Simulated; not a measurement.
# SiO2 (P3_221): V_O, q = −1

Wanted: the geometry of V_O at charge −1 in SiO2 (P3_221), and the states that it brings. We take a cell of 72 host atoms with 1 O taken out.

Calculated with an electronic-structure code; plane-wave PAW DFT, PBEsol; relaxation and single points of a defect supercell at fixed charge in a uniform background.

## Step 1: Set-up

The cell holds 71 atoms: 24 Si and 47 O. Cell: a = 9.896 Å, b = 9.896 Å, c = 10.882 Å, α = 90.0°, β = 90.0°, γ = 120.0°. It derives from SiO2 (space group P3_221). Nearest the centre at fractional (0.294, 0.427, 0.441): Si10 at 1.62 Å, Si20 at 1.62 Å, O16 at 2.63 Å, O6 at 2.64 Å, O24 at 2.64 Å, O26 at 2.65 Å, O14 at 2.67 Å, O4 at 2.67 Å. The cell carries charge −1.

Coordinates:

```xyz
71
Lattice="9.8960 0.0000 0.0000 -4.9480 8.5702 0.0000 0.0000 0.0000 10.8825" Properties=species:S:1:pos:R:3 pbc="T T T"
Si   -1.1637    2.0156    1.8137
Si    1.3103    2.2695    0.0000
Si    2.3274    0.0000    3.6275
O    -1.0931    3.1412    2.9807
O     0.3002    1.7678    1.1670
O     1.3809    1.1438    4.2742
O     2.7742    2.5173    0.6467
O     3.2670    0.6239    2.4605
Si   -1.1637    2.0156    7.2550
Si    1.3103    2.2695    5.4412
Si    2.3274    0.0000    9.0687
O    -1.0931    3.1412    8.4220
O     0.7930    3.6611   10.2357
O     0.3002    1.7678    6.6082
O     1.3809    1.1438    9.7155
O     2.7742    2.5173    6.0880
O     3.2670    0.6239    7.9017
Si   -3.6377    6.3007    1.8137
Si   -1.1637    6.5546    0.0000
Si   -0.1466    4.2851    3.6275
O    -3.5671    7.4263    2.9807
O    -1.6810    7.9462    4.7945
O    -2.1738    6.0529    1.1670
O    -1.0931    5.4289    4.2742
O     0.3002    6.8024    0.6467
O     0.7930    4.9090    2.4605
Si   -3.6377    6.3007    7.2550
Si   -1.1637    6.5546    5.4412
Si   -0.1466    4.2851    9.0687
O    -3.5671    7.4263    8.4220
O    -1.6810    7.9462   10.2357
O    -2.1738    6.0529    6.6082
O    -1.0931    5.4289    9.7155
O     0.3002    6.8024    6.0880
O     0.7930    4.9090    7.9017
Si    3.7843    2.0156    1.8137
Si    6.2583    2.2695    0.0000
Si    7.2754    0.0000    3.6275
O     3.8549    3.1412    2.9807
O     5.7410    3.6611    4.7945
O     5.2481    1.7678    1.1670
O     6.3288    1.1438    4.2742
O     7.7221    2.5173    0.6467
O     8.2149    0.6239    2.4605
Si    3.7843    2.0156    7.2550
Si    6.2583    2.2695    5.4412
Si    7.2754    0.0000    9.0687
O     3.8549    3.1412    8.4220
O     5.7410    3.6611   10.2357
O     5.2481    1.7678    6.6082
O     6.3288    1.1438    9.7155
O     7.7221    2.5173    6.0880
O     8.2149    0.6239    7.9017
Si    1.3103    6.3007    1.8137
Si    3.7843    6.5546    0.0000
Si    4.8014    4.2851    3.6275
O     1.3809    7.4263    2.9807
O     3.2670    7.9462    4.7945
O     2.7742    6.0529    1.1670
O     3.8549    5.4289    4.2742
O     5.2481    6.8024    0.6467
O     5.7410    4.9090    2.4605
Si    1.3103    6.3007    7.2550
Si    3.7843    6.5546    5.4412
Si    4.8014    4.2851    9.0687
O     1.3809    7.4263    8.4220
O     3.2670    7.9462   10.2357
O     2.7742    6.0529    6.6082
O     3.8549    5.4289    9.7155
O     5.2481    6.8024    6.0880
O     5.7410    4.9090    7.9017
```

Screening for the image-charge correction: ε∞ = (2.49, 2.49, 2.52), ε0 = (4.62, 4.62, 4.85), from a response run on this crystal (DFPT, PBEsol) at that run's own cell.

The cell's shortest repeat is 9.9 Å.

The run is spin-polarised, with the moment locked to 1 μB.

## Step 2: Geometry, PBEsol

Each atom starts 0.05 Å or so off its site in a random direction. Forces are taken at one point at (¼, ¼, ¼). The cell holds 1 electron more than the neutral one, with a uniform background that keeps it neutral on the whole. The electron count is odd, so at least one spin is unpaired; this run locks the moment at 1 μB.

Input file qm1_M1.relax/input.yaml:

```yaml
crystal:
  lattice:
    - [4.94798667, 0.0, 0.0]
    - [-2.47399333, 4.28508215, 0.0]
    - [0.0, 0.0, 5.44123921]
  atoms:
    - { symbol: Si, position: [0.0, 0.47037431, 0.33333333] }
    - { symbol: Si, position: [0.52962569, 0.52962569, 0.0] }
    - { symbol: Si, position: [0.47037431, 0.0, 0.66666667] }
    - { symbol: O, position: [0.1456078, 0.73306497, 0.54780649] }
    - { symbol: O, position: [0.58745717, 0.8543922, 0.88113982] }
    - { symbol: O, position: [0.26693503, 0.41254283, 0.21447315] }
    - { symbol: O, position: [0.41254283, 0.26693503, 0.78552685] }
    - { symbol: O, position: [0.8543922, 0.58745717, 0.11886018] }
    - { symbol: O, position: [0.73306497, 0.1456078, 0.45219351] }
  supercell: [2, 2, 2]
  defects: [{ vacancy: 4 }]
total_charge: -1
basis:
  ecutwfc: 420
  xc_grid: 2
hamiltonian:
  xc: pbesol
kpoints:
  mp_grid: { grid: [1, 1, 1], shift: [0.25, 0.25, 0.25] }
magnetization:
  spin_polarized: true
  initial_magnetization: 1
  spin_locking: { lock_magnetization: hard }
scf:
  occupations: { method: fixed }
  max_iter: 80
output:
  forces: true
  charged_corrections: { epsilon: [2.49, 2.49, 2.52], static_epsilon: [4.62, 4.62, 4.85] }
relax:
  f_tol: 0.02
  max_steps: 80
  random_displacement: { amplitude: 0.05, seed: 6568 }
checkpoint:
  write: "../qm1_M1.relax.run"
  compress: false
  write_wavefunctions: true
  write_every: 100000
```

Run with:

```
dft run input.yaml --threads 8 --pin off --max-ram 22609MiB --backend cpu --events-out ev --progress --plain --runs-dir out
```

Numbers of over 12 decimals in the logs are rounded to 6 here.

Output:

```text
[... repeated set-up lines and file paths are left out, and long positions are rounded to six places ...]
Engine: dft, aarch64-unknown-linux-gnu
Pseudopotentials: kind: paw
Pseudopotential: Si, paw, valence charge 4, recommended cutoff 420 eV (normal), Si.paw
Pseudopotential: O, paw, valence charge 6, recommended cutoff 420 eV (normal), O.paw
Functional definition: PBEsol
  exchange = pbesol_x
  correlation = pbesol_c
Crystal: 71 atoms, lattice volume = 922.944 Å³
Basis set: ecut = 420 eV, 18049 PW (Γ), exchange–correlation on 144×144×150 points (8 copies of the dense FFT grid, shifted against one another)
Bands: 261, of which v1, the nominal top of the filled ones, is band 190 counted from 1 (189 counted from 0)
Symmetry: 1 space group operations
k-points: 1
Non-local potential: Si, projectors of the file, l = 0: 2, l = 1: 2, l = 2: 2
Non-local potential: O, projectors of the file, l = 0: 2, l = 1: 2, l = 2: 1
PAW form: soft (Blöchl's): semilocal exchange-correlation on the pseudo side does not see the compensation charge
PAW frozen core: Si, regenerated for the run's functional, and the local potential with it (the file was generated under x = pbe(κ = 0.804, μ = 0.219515), c = pbe(β = 0.066725))
PAW frozen core: O, regenerated for the run's functional, and the local potential with it (the file was generated under x = pbe(κ = 0.804, μ = 0.219515), c = pbe(β = 0.066725))
PAW one-centre angular grid: Si, 110 points (default); XC on 64 Gauss nodes
PAW one-centre angular grid: O, 110 points (default); XC on 64 Gauss nodes
Initial density: superposition of atomic densities (chi_scale 0.1, normalization cell, long waves kept (reshape's long-wave potential 0.19 eV rms))
Starting moments: Σ|m| = 1 μB on 71 of 71 sites
Initial wavefunctions: pseudopotential atomic-orbital guess
Functional: x = pbesol(κ = 0.804, μ = 0.123457), c = pbesol(β = 0.046)
SCF iter   1: F=—  HF=-41376.220300 eV  |F-HF|=—  |Δ(HF+E_count)|=         —  Δρ=5.74e-2 (↑5.68e-2 ↓5.74e-2)  dr2=1.13e2  dr2_m=1.22e-1  M=1.000 μB ∫|m|=1.027 μB  β_m=0.30  ethr=3.10e-3  ⟨swp⟩=5.0  Hψ=1862  notcnv=0  defer=136
preconditioner: auto → Resta (q_TF=auto, 2.352 Å⁻¹)  ε∞=3.2  [insulator: Δε(μ)=1.073 eV  Ē_g=14.002 eV  n_scr=212 (ndim 8)  ℏωp=20.6 eV  f_vac=0.006  ε∞_Penn≈3.2]
spin=Collinear: Resta preconditioning applied to the charge; magnetization (m = ρ↑ − ρ↓) channel mixes plain (no charge-response kernel on spin).
SCF iter   2: F=—  HF=-41349.643197 eV  |F-HF|=—  |Δ(HF+E_count)|=    2.66e1  Δρ=2.80e-2 (↑2.78e-2 ↓2.80e-2)  dr2=2.76e1  dr2_m=5.80e-2  M=1.000 μB ∫|m|=1.021 μB  β_m=0.42  ethr=3.10e-3  ⟨swp⟩=3.0  Hψ=928  notcnv=0  defer=139
SCF iter   3: F=—  HF=-41343.180694 eV  |F-HF|=—  |Δ(HF+E_count)|=    6.46e0  Δρ=1.20e-2 (↑1.19e-2 ↓1.20e-2)  dr2=2.71e0  dr2_m=1.95e-3  M=1.000 μB ∫|m|=1.026 μB  β_m=0.65  ethr=3.10e-3  ⟨swp⟩=3.0  Hψ=783  notcnv=0  defer=139
SCF iter   4: F=—  HF=-41343.097410 eV  |F-HF|=—  |Δ(HF+E_count)|=   8.33e-2  Δρ=4.64e-3 (↑4.64e-3 ↓1.61e-3)  dr2=7.80e-1  dr2_m=4.33e-2  M=1.000 μB ∫|m|=1.051 μB  β_m=0.82  ethr=7.15e-4  ⟨swp⟩=3.0  Hψ=827  notcnv=0  defer=139
SCF iter   5: F=—  HF=-41343.365596 eV  |F-HF|=—  |Δ(HF+E_count)|=   2.68e-1  Δρ=6.14e-3 (↑6.14e-3 ↓1.17e-3)  dr2=1.40e0  dr2_m=7.30e-2  M=1.000 μB ∫|m|=1.062 μB  β_m=0.62  ethr=2.06e-4  ⟨swp⟩=4.0  Hψ=664  notcnv=0  defer=139
SCF iter   6: F=—  HF=-41343.151673 eV  |F-HF|=—  |Δ(HF+E_count)|=   2.14e-1  Δρ=3.36e-3 (↑3.36e-3 ↓4.61e-4)  dr2=4.65e-1  dr2_m=2.38e-2  M=1.000 μB ∫|m|=1.048 μB  β_m=0.81  ethr=2.06e-4  ⟨swp⟩=2.5  Hψ=546  notcnv=0  defer=139
SCF iter   7: F=—  HF=-41343.127683 eV  |F-HF|=—  |Δ(HF+E_count)|=   2.40e-2  Δρ=3.08e-3 (↑3.08e-3 ↓4.90e-4)  dr2=3.65e-1  dr2_m=2.03e-2  M=1.000 μB ∫|m|=1.040 μB  β_m=0.67  ethr=1.23e-4  ⟨swp⟩=3.0  Hψ=493  notcnv=0  defer=139
SCF iter   8: F=—  HF=-41343.116965 eV  |F-HF|=—  |Δ(HF+E_count)|=   1.07e-2  Δρ=5.17e-4 (↑5.17e-4 ↓2.47e-4)  dr2=8.07e-3  dr2_m=4.48e-4  M=1.000 μB ∫|m|=1.036 μB  β_m=0.80  ethr=9.64e-5  ⟨swp⟩=1.5  Hψ=539  notcnv=0  defer=139
SCF iter   9: F=—  HF=-41343.116167 eV  |F-HF|=—  |Δ(HF+E_count)|=   7.99e-4  Δρ=5.00e-4 (↑5.00e-4 ↓1.72e-4)  dr2=9.59e-3  dr2_m=4.64e-4  M=1.000 μB ∫|m|=1.038 μB  β_m=0.80  ethr=2.13e-6  ⟨swp⟩=2.5  Hψ=684  notcnv=0  defer=139
SCF iter  10: F=—  HF=-41343.116137 eV  |F-HF|=—  |Δ(HF+E_count)|=   2.95e-5  Δρ=5.39e-4 (↑5.39e-4 ↓8.84e-5)  dr2=1.05e-2  dr2_m=6.10e-4  M=1.000 μB ∫|m|=1.038 μB  β_m=0.70  ethr=2.13e-6  ⟨swp⟩=2.5  Hψ=594  notcnv=0  defer=139
SCF iter  11: F=—  HF=-41343.115902 eV  |F-HF|=—  |Δ(HF+E_count)|=   2.35e-4  Δρ=9.80e-5 (↑9.80e-5 ↓4.59e-5)  dr2=3.09e-4  dr2_m=1.84e-5  M=1.000 μB ∫|m|=1.039 μB  β_m=0.62  ethr=2.13e-6  ⟨swp⟩=2.0  Hψ=390  notcnv=0  defer=139
SCF iter  12: F=—  HF=-41343.115910 eV  |F-HF|=—  |Δ(HF+E_count)|=   7.89e-6  Δρ=8.25e-5 (↑8.25e-5 ↓2.15e-5)  dr2=2.40e-4  dr2_m=1.53e-5  M=1.000 μB ∫|m|=1.039 μB  β_m=0.78  ethr=8.16e-8  ⟨swp⟩=2.0  Hψ=651  notcnv=0  defer=139
SCF iter  13: F=—  HF=-41343.115914 eV  |F-HF|=—  |Δ(HF+E_count)|=   4.62e-6  Δρ=6.33e-5 (↑6.33e-5 ↓8.30e-6)  dr2=1.48e-4  dr2_m=8.26e-6  M=1.000 μB ∫|m|=1.039 μB  β_m=0.74  ethr=6.34e-8  ⟨swp⟩=1.5  Hψ=389  notcnv=0  defer=139
SCF iter  14: F=—  HF=-41343.115912 eV  |F-HF|=—  |Δ(HF+E_count)|=   2.35e-6  Δρ=1.76e-5 (↑1.76e-5 ↓3.96e-6)  dr2=1.09e-5  dr2_m=6.22e-7  M=1.000 μB ∫|m|=1.039 μB  β_m=0.68  ethr=3.90e-8  ⟨swp⟩=2.0  Hψ=390  notcnv=0  defer=139
SCF iter  15: F=-41343.115912 eV  HF=-41343.115912 eV  |F-HF|=3.38e-7  |Δ(HF+E_count)|=   1.96e-7  Δρ=3.92e-6 (↑3.92e-6 ↓2.10e-6)  dr2=5.20e-7  dr2_m=2.50e-8  M=1.000 μB ∫|m|=1.039 μB  ethr=2.64e-9  ⟨swp⟩=3.0  Hψ=1176  notcnv=0
SCF 1 converged in 15 iterations: F = -41343.115912 eV  dr2 = 5.20e-7
  greatest PAW one-centre occupation: 0.870 electrons in one spin orbital (limit 2), on the O atom at site 5 (counted from 0), in its partial waves of l = 0
relax step   1: F+E_penalty+E_count = -41343.11591153 eV  Δ(F+E_penalty+E_count) = +0.000e0 eV  max|allowed force component| = 4.343e0 eV/Å  Δτ_max = 0.0000 Å  (15 SCF iters, dr2 threshold 1.00e-5 eV, accepted)
[... the SCF cycles and remarks between the steps are left out from here to the last step ...]
relax step   2: F+E_penalty+E_count = -41345.04389774 eV  Δ(F+E_penalty+E_count) = -1.928e0 eV  max|allowed force component| = 3.098e0 eV/Å  Δτ_max = 0.1421 Å  (7 SCF iters, dr2 threshold 1.00e-4 eV, accepted)
relax step   3: F+E_penalty+E_count = -41346.56648143 eV  Δ(F+E_penalty+E_count) = -1.523e0 eV  max|allowed force component| = 8.371e-1 eV/Å  Δτ_max = 0.1948 Å  (6 SCF iters, dr2 threshold 1.00e-4 eV, accepted)
[...]
relax step   8: F+E_penalty+E_count = -41347.00207909 eV  Δ(F+E_penalty+E_count) = -4.804e-2 eV  max|allowed force component| = 5.544e-1 eV/Å  Δτ_max = 0.2000 Å  (8 SCF iters, dr2 threshold 6.70e-6 eV, accepted)
relax step   9: F+E_penalty+E_count = -41347.04020230 eV  Δ(F+E_penalty+E_count) = -3.812e-2 eV  max|allowed force component| = 2.466e-1 eV/Å  Δτ_max = 0.0342 Å  (5 SCF iters, dr2 threshold 3.81e-5 eV, accepted)
relax step  10: F+E_penalty+E_count = -41346.99549114 eV  Δ(F+E_penalty+E_count) = +4.471e-2 eV  max|allowed force component| = 9.106e-1 eV/Å  Δτ_max = 0.2000 Å  (8 SCF iters, dr2 threshold 1.20e-5 eV, rejected (line search))
relax step  11: F+E_penalty+E_count = -41347.07364323 eV  Δ(F+E_penalty+E_count) = -3.344e-2 eV  max|allowed force component| = 1.045e-1 eV/Å  Δτ_max = 0.1000 Å  (10 SCF iters, accepted)
relax step  12: F+E_penalty+E_count = -41347.07955118 eV  Δ(F+E_penalty+E_count) = -5.908e-3 eV  max|allowed force component| = 9.994e-2 eV/Å  Δτ_max = 0.0496 Å  (7 SCF iters, dr2 threshold 1.96e-6 eV, accepted)
relax step  13: F+E_penalty+E_count = -41347.08349790 eV  Δ(F+E_penalty+E_count) = -3.947e-3 eV  max|allowed force component| = 6.381e-2 eV/Å  Δτ_max = 0.0236 Å  (6 SCF iters, dr2 threshold 1.79e-6 eV, accepted)
relax step  14: F+E_penalty+E_count = -41347.06349773 eV  Δ(F+E_penalty+E_count) = +2.000e-2 eV  max|allowed force component| = 1.721e-1 eV/Å  Δτ_max = 0.1492 Å  (8 SCF iters, dr2 threshold 1.66e-6 eV, rejected (line search))
relax step  15: F+E_penalty+E_count = -41347.08154827 eV  Δ(F+E_penalty+E_count) = +1.950e-3 eV  max|allowed force component| = 1.880e-1 eV/Å  Δτ_max = 0.0479 Å  (9 SCF iters, rejected (line search))
relax step  16: F+E_penalty+E_count = -41347.08604169 eV  Δ(F+E_penalty+E_count) = -2.544e-3 eV  max|allowed force component| = 4.303e-2 eV/Å  Δτ_max = 0.0234 Å  (8 SCF iters, accepted)
relax step  17: F+E_penalty+E_count = -41347.08607059 eV  Δ(F+E_penalty+E_count) = -2.890e-5 eV  max|allowed force component| = 4.727e-2 eV/Å  Δτ_max = 0.0170 Å  (6 SCF iters, dr2 threshold 7.55e-7 eV, accepted)
relax step  18: F+E_penalty+E_count = -41347.08694613 eV  Δ(F+E_penalty+E_count) = -8.755e-4 eV  max|allowed force component| = 1.314e-2 eV/Å  Δτ_max = 0.0115 Å  (6 SCF iters, dr2 threshold 1.02e-6 eV, accepted)
iter 1 solved again at ethr=3.68e-11 eV; its pass at ethr=3.10e-3 eV (dr2=1.40e-7 eV) is discarded
SCF iter   1: F=—  HF=-41347.086946 eV  |F-HF|=—  |Δ(HF+E_count)|=         —  Δρ=2.29e-6 (↑2.22e-6 ↓2.29e-6)  dr2=1.39e-7  dr2_m=6.80e-10  M=1.000 μB ∫|m|=1.066 μB  β_m=0.30  ethr=3.68e-11  ⟨swp⟩=1.0  Hψ=1190  notcnv=0  defer=131
SCF iter   2: F=-41347.086946 eV  HF=-41347.086946 eV  |F-HF|=1.55e-8  |Δ(HF+E_count)|=   2.69e-9  Δρ=1.38e-6 (↑1.37e-6 ↓1.38e-6)  dr2=5.91e-8  dr2_m=3.67e-10  M=1.000 μB ∫|m|=1.066 μB  ethr=2.64e-11  ⟨swp⟩=1.5  Hψ=1213  notcnv=0
SCF 19 converged in 2 iterations: F = -41347.086946 eV  dr2 = 5.91e-8
relax step  19: F+E_penalty+E_count = -41347.08694616 eV  Δ(F+E_penalty+E_count) = -3.281e-8 eV  max|allowed force component| = 1.315e-2 eV/Å  Δτ_max = 0.0000 Å  (2 SCF iters, accepted)
NSCF: frozen V_eff on 1 k-points
the band table was solved once a step of the walk had ended and its energy, with any forces and stress, was formed, with the checks that follow a solve (2780 applications of the Hamiltonian). They found nothing against the state; [...]
SCF converged after 2 iterations
Magnetization: 1.0000 μB (190.0000 up, 189.0000 down)
Absolute magnetization: 1.0703 μB (∫|ρ↑−ρ↓|, with the PAW one-centre terms)
Spin contamination: 0.0037 ħ² per cell (⟨S²⟩ above its minimum at these occupations)
Per-site moments (μB) at R_I (Å): [(0.00019289, 0.660766), (2.2405877235702017e-5, 0.665990), (0.000950709, 0.659601), [... 68 left out ...]
Free energy (F): -41347.086946 eV
Harris-Foulkes:  -41347.086946 eV  (|F-HF|=1.55e-8)
Internal energy: -41347.086946 eV  (E = F + TS)
E sigma→0 (E₀):  -41347.086946 eV
Fermi energy:    7.290586 (↑ 7.290586, ↓ 3.400173) eV
--- Per-component energies (eV) ---
  E_band       = -1699.562040
  E_kinetic    = 9446.172039
  E_local      = -23496.776676  (includes V_loc(G=0)·N_el)
  E_nonlocal   = 2857.578019
  E_hartree    = 8426.595930
  E_xc         = -4769.682311
  E_vxc        = -5561.581662  (∫ρ·V_xc dr)
  E_paw        = -19186.868576  (= ΣΔE_a)
  E_vpaw       = -1798.265482  (= ΣTr[D̂ρ^β])
  E_aug_tail   = 0.121734  (compensation charges beyond the density's cutoff)
  E_ewald      = -14626.643093
  E_core_change = 2.415987  (= ΣΔE_core)
  E_smearing   = -0.000000  (= −TS)
  E_closure    = -0.000000  (closes the sum)
  E_deformation_potential = -11.587674  (in the stress; not in F)
  Σ components = -41347.086946   (vs F -41347.086946, Δ=0.00e0)
--- Forces (eV/Å), atoms counted from 1 ---
  atom   1  Si    -0.00315745     0.00730207     0.00081730
  atom   2  Si     0.00249108    -0.00151955     0.00335276
  [... 1 atom left out ...]
  atom   4  O     -0.00119444    -0.00647647    -0.00765073
  [... 1 atom left out ...]
  atom   6  O     -0.00430392     0.00787861     0.00277295
  [... 3 atoms left out ...]
  atom  10  Si    -0.00992646     0.00897684    -0.00831753
  [... 3 atoms left out ...]
  atom  14  O      0.00094139     0.00491336    -0.00067392
  [... 1 atom left out ...]
  atom  16  O      0.00077078    -0.00006485     0.00635996
  [... 3 atoms left out ...]
  atom  20  Si     0.01063070    -0.01188655     0.00846438
  [... 3 atoms left out ...]
  atom  24  O      0.00032233     0.01315361     0.00909796
  [... 1 atom left out ...]
  atom  26  O     -0.00138727     0.01053351    -0.00335031
  [... 7 atoms left out ...]
  atom  34  O      0.00403092     0.00096992     0.00641984
  atom  35  O      0.00040477    -0.00036643     0.00012136
  [... 36 atoms left out ...]
  max |Σ_I F_I| component: 5.88e-5 eV/Å
--- Charged-cell corrections in eV (Makov–Payne, q = -1.000 e, ε = [4.620, 4.620, 4.850]) ---
  F (periodic)     = -41347.086946  (uncorrected; the corrections below are reported, never added to it)
  E_corr1          = +0.447357  (monopole, q²α_M/2ε̄L, of the cell on which ε is isotropic)
  F Makov-Payne    = -41346.639589  (F + E_corr1; no measured alignment; for a localised charge, not one spread in a band: unchecked)
  no potential alignment in this run, which stands beside a crystal: run the host's input off dft write-host-input, and read the two finished runs by dft place-levels (neither reads a slab, a wire or a sheet, whose cell leaves a vacuum)
--- Band table (eV) ---
  k-point 0 ↑: bands = ["-16.9664", "-16.8210", "-16.7824", "-16.7299", [... 253 left out ...] "13.8111", "13.8775", "13.9500", "13.9603"]
  k-point 0 ↓: bands = ["-16.9652", "-16.8197", "-16.7809", "-16.7280", [... 253 left out ...] "13.8266", "13.9143", "13.9667", "13.9801"]
--- Relaxed structure (19 steps of the walk, 16 accepted, 0 SCFs on fresh bases) ---
  F+E_penalty+E_count = -41347.08694616 eV   max|allowed force component| = 1.315e-2 eV/Å
  atoms:
    - { symbol: Si, position: [0.002810, 0.237311, 0.170998] }
    - { symbol: Si, position: [0.262570, 0.262810, -0.001642] }
    [... 1 atom left out ...]
    - { symbol: O, position: [0.085065, 0.355065, 0.283316] }
    [... 1 atom left out ...]
    - { symbol: O, position: [0.209711, 0.122975, 0.406991] }
    [... 3 atoms left out ...]
    - { symbol: Si, position: [0.249015, 0.276804, 0.495113] }
    [... 3 atoms left out ...]
    - { symbol: O, position: [0.124574, 0.190921, 0.614953] }
    [... 1 atom left out ...]
    - { symbol: O, position: [0.420351, 0.318451, 0.559621] }
    [... 3 atoms left out ...]
    - { symbol: Si, position: [0.264678, 0.470744, 0.343510] }
    [... 3 atoms left out ...]
    - { symbol: O, position: [0.232277, 0.599660, 0.419579] }
    [... 1 atom left out ...]
    - { symbol: O, position: [0.351545, 0.574805, 0.212319] }
    [... 7 atoms left out ...]
    - { symbol: O, position: [0.433435, 0.811621, 0.572322] }
    - { symbol: O, position: [0.366173, 0.574450, 0.723998] }
    [... 36 atoms left out ...]
```

Run time: 3.7 min. Hardware: 8 threads of Arm Neoverse V2, shared host; peak memory 2.7 GiB.

Relaxation path:

| step | energy less that of the first step (eV) | largest force component (eV/Å) |
| --- | --- | --- |
| 1 | 0.0000 | 4.3431 |
| 2 | -1.9280 | 3.0977 |
| 3 | -3.4506 | 0.8371 |
| 4 | -3.5967 | 0.7356 |
| 5 | -3.7321 | 0.2639 |
| 6 | -3.7816 | 0.6603 |
| 7 | -3.8381 | 0.2325 |
| 8 | -3.8862 | 0.5544 |
| 9 | -3.9243 | 0.2466 |
| 10 | -3.8796 | 0.9106 |
| 11 | -3.9577 | 0.1045 |
| 12 | -3.9636 | 0.0999 |
| 13 | -3.9676 | 0.0638 |
| 14 | -3.9476 | 0.1721 |
| 15 | -3.9656 | 0.1880 |
| 16 | -3.9701 | 0.0430 |
| 17 | -3.9702 | 0.0473 |
| 18 | -3.9710 | 0.0131 |
| 19 | -3.9710 | 0.0132 |

Relaxation steps 10, 14, 15 were tried and not accepted.

The atoms that moved most (Å, from the sites as typed, ahead of the random displacement, the mean shift of all atoms taken out):

| atom | dx | dy | dz | length |
| --- | --- | --- | --- | --- |
| O24 | 0.420 | -0.293 | 0.293 | 0.590 |
| Si20 | 0.432 | -0.254 | 0.112 | 0.513 |
| O22 | 0.060 | -0.267 | -0.181 | 0.328 |
| O16 | -0.195 | 0.208 | 0.003 | 0.285 |
| Si10 | -0.221 | 0.099 | -0.052 | 0.247 |
| O50 | -0.166 | 0.088 | -0.130 | 0.228 |
| O4 | 0.173 | -0.102 | 0.103 | 0.226 |
| O26 | -0.163 | 0.014 | -0.149 | 0.221 |

The largest force component ends at 0.0132 eV/Å, within the tolerance of 0.02 eV/Å. The energy fell by 3.97 eV, counted from the randomly displaced start.

The atoms nearest to the centre after the run:

| atom | distance (Å) |
| --- | --- |
| Si20 | 1.228 |
| Si10 | 1.451 |
| O24 | 2.091 |
| O16 | 2.399 |
| O4 | 2.496 |
| O6 | 2.718 |
| O26 | 2.792 |
| O14 | 2.821 |

Among the atoms that came to bonding distance: Si10–Si20 2.48 Å (from 3.08).

(Continued in part 2 of 2.)

[Logs are printed without paths, hosts, clocks, repeated set-up lines and the standing remarks that a program may print on its own settings, such as how far it seeks lower states.]

[Hosts, paths, dates, database ids (printed as entryN), source tags and the programs' standing remarks are cut or masked in the printed files.]

[A defect's name tells the site on which it was built; relaxed atoms can leave that site.]

[For some hosts the program warned that the k-mesh of the response run may be too coarse for force constants and the static dielectric constant; such warnings are not shown here.]
